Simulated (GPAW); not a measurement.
# Quasiparticle gap of MgSe (F-43m) in GPAW

Aim: the G0W0 gap of MgSe (F-43m) on LDA, step by step.

Main program and level: GPAW 26.7.0; LDA and many-body steps on it, plane waves.

This is a report of a sequence of runs, with most program output left out.

## (1) The starting structure

It takes space group F-43m (No. 216, cubic). The conventional cell has a = 5.938 Å, b = 5.938 Å, c = 5.938 Å, α = 90.00°, β = 90.00°, γ = 90.00°. Nearest to Mg lie 4 Se at 2.57 Å. Nearest to Se lie 4 Mg at 2.57 Å. Farther neighbours and most contacts between anions are not listed.

The cell and positions are those that the Materials Project relaxed with its own functionals (PBE, PBE+U or r2SCAN), kept fixed. This is not the form that MgSe usually takes at ambient conditions.

## (2) Ground state

This step: GPAW 26.7.0; DFT, LDA, plane waves, PAW.

The ground-state density comes first.

Input file run.py:

```python
import json
import numpy as np
from gpaw.mpi import world
from ase import Atoms
from gpaw import GPAW, PW, FermiDirac

atoms = Atoms(['Mg', 'Se'],
    cell=[[0.0000000000, 2.9689276942, 2.9689276942],
      [2.9689276942, 0.0000000000, 2.9689276942],
      [2.9689276942, 2.9689276942, 0.0000000000]],
    scaled_positions=[[0.0000000000, 0.0000000000, 0.0000000000],
      [0.2500000000, 0.2500000000, 0.2500000000]],
    pbc=(True, True, True))
calc = GPAW(mode=PW(450),
    xc='LDA',
    kpts={'size': (8, 8, 8), 'gamma': True},
    occupations=FermiDirac(0.001),
    nbands=-7,
    convergence={'density': 1e-6, 'bands': -3},
    maxiter=100,
    txt='gs.txt')
atoms.calc = calc
res = {'energy': atoms.get_potential_energy()}
kpts = calc.get_ibz_k_points()
res['kpts'] = kpts
res['eigenvalues'] = [calc.get_eigenvalues(kpt=k) for k in range(len(kpts))]
res['n_electrons'] = calc.get_number_of_electrons()
calc.write('gs.gpw')

if world.rank == 0:
    with open('result.json', 'w') as f:
        json.dump(res, f, default=lambda x: x.tolist())
```

Run with:

```sh
$ mpirun -n 4 gpaw python run.py
```

Run time: 5.4 s. Hardware: 4 MPI ranks of Arm Neoverse V1, shared host; peak memory 0.6 GiB; 21 s of CPU time.

Numbers from this step:

```yaml
total_energy: -8.500 eV
gap: 2.412 eV
k_of_the_valence_top: 0, 0, 0
k_of_the_conduction_bottom: 0, 0, 0
least_direct_gap: 2.412 eV
```

The gap is direct, at Γ.

## (3) Empty states on the mesh, 4×4×4 mesh, 176 bands

The sums over transitions need many empty states on a uniform mesh; this step solves for them.

Input file run.py:

```python
import json
import numpy as np
from gpaw.mpi import world
from gpaw import GPAW

calc = GPAW('gs.gpw').fixed_density(kpts={'size': (4, 4, 4), 'gamma': True},
    parallel={'domain': 1, 'band': 1},
    txt='nscf.txt')
calc.diagonalize_full_hamiltonian(nbands=176)
calc.write('full.gpw', mode='all')
res = {}
kpts = calc.get_ibz_k_points()
res['kpts'] = kpts
res['eigenvalues'] = [calc.get_eigenvalues(kpt=k) for k in range(len(kpts))]
res['n_electrons'] = calc.get_number_of_electrons()

if world.rank == 0:
    with open('result.json', 'w') as f:
        json.dump(res, f, default=lambda x: x.tolist())
```

Run with:

```sh
$ mpirun -n 4 gpaw python run.py
```

Elapsed: 6.8 s, on 4 MPI ranks; peak memory 1 GiB.

This step gave:

```yaml
gap: 2.412 eV
k_of_the_valence_top: 0, 0, 0
k_of_the_conduction_bottom: 0, 0, 0
least_direct_gap: 2.412 eV
k_points_computed: 8
lowest_point_of_the_top_converged_band_above_the_valence_top: 118.6434 eV
```

On this mesh the gap is 2.412 eV.

## (4) Screening and self-energy, 4×4×4 mesh, 166 bands, screening to 125 eV

G0W0 replaces the xc potential by the self-energy, built once from these orbitals. Only a window of levels is corrected, while the sums run over the empty bands that the input names.

This step: G0W0 on LDA, plane waves, PAW.

Input file run.py:

```python
import json
import numpy as np
from gpaw.mpi import world
from gpaw.response.g0w0 import G0W0

gw = G0W0('full.gpw',
    filename='gw',
    kpts=[0],
    bands=(6, 10),
    ecut=125,
    nbands=166,
    integrate_gamma='WS',
    ppa=True)
gw.calculate()
res = {mode: {k: v for k, v in r.items() if k != 'sigma_eskwn'}
       for mode, r in gw.all_results.items()}

if world.rank == 0:
    with open('result.json', 'w') as f:
        json.dump(res, f, default=lambda x: x.tolist())
```

Run with:

```sh
$ mpirun -n 4 gpaw python run.py
```

It took 29 s on 4 MPI ranks; peak memory 1.1 GiB; 1.9 min of CPU time.

Numbers from this step:

| Item | Value |
| --- | --- |
| G0W0 gap on the points computed | 3.981 eV |
| least direct G0W0 gap on the computed points | 3.981 eV |
| Z at the valence top | 0.7891 |
| Z at the conduction bottom | 0.8191 |
| starting gap on the mesh | 2.412 eV |
| k of the valence top | 0, 0, 0 |
| k of the conduction bottom | 0, 0, 0 |

The gap on the mesh goes from 2.41 eV to 3.98 eV, a correction of +1.57 eV.

Limits: finite bands, cutoff and mesh; no spin-orbit coupling; coarse k mesh. v1 is the top filled band, c1 the lowest empty one. The levels before and after the correction (eV, zero at the valence-band top of each column):

```csv
,conduction bottom,valence top
Kohn-Sham,2.41,0.00
G0W0,3.98,0.00
```

```csv
,level,energy (eV)
Kohn-Sham,Γ v2-v1,0.000
Kohn-Sham,Γ c1,2.412
Kohn-Sham,Γ c2,7.016
G0W0,Γ v2-v1,0.000
G0W0,Γ c1,3.981
G0W0,Γ c2,8.611
```

## (5) Where the time went

Times are wall times on 4 MPI ranks of Arm Neoverse V1, shared host, good to a factor of about two.

```csv
step,time,share,memory (GiB)
ground state,5.4 s,13 %,0.6
empty states on the mesh,6.8 s,16 %,1.0
screening and self-energy,29 s,70 %,1.1
```

## (6) Summary of results

| Quantity | Value |
| --- | --- |
| LDA gap | 2.41 eV, direct |
| G0W0 gap on the mesh | 3.98 eV |
| GW settings | 4×4×4 mesh, 166 bands, screening to 125 eV, Godby-Needs plasmon pole |
| known limits | not at the basis limit; no spin-orbit coupling; coarse k mesh |

**Reading.** G0W0 moves the gap on the mesh from 2.41 eV to 3.98 eV (+1.57 eV), with Z of 0.79 and 0.82 at the edges. Only 1 of the mesh's irreducible points was corrected, so a valley elsewhere could overtake. The dearest step here is «screening and self-energy». Bands and cutoff are finite, so the gap is not at the basis limit. The miss can reach some tenths of an eV and take either sign; the mesh is an error of its own. These stock PAW sets were not made for GW; the filled d or f shell of Se lies in the frozen core, which bears on start and correction. In the G0W0 run levels were corrected at 1 k point alone, so a gap called «on the mesh» is the least over those, and an edge elsewhere would be missed. The 4×4×4 mesh is coarse for this cell, which bears on the long-range parts of exchange and screening. The many-body steps are scalar-relativistic: spin-orbit coupling is not in them.

[Paths, hosts, dates, memory and timing lines, banners, echoed tables and standing remarks are left out of the program output.]

[Logs are printed without paths, hosts, clocks, repeated set-up lines and the standing remarks that a program may print on its own settings, such as how far it seeks lower states.]

[Runs of the session that timed out or met a known fault of the program may be left out.]

[Hosts, paths, dates, database ids (printed as entryN), source tags and the programs' standing remarks are cut or masked in the printed files.]
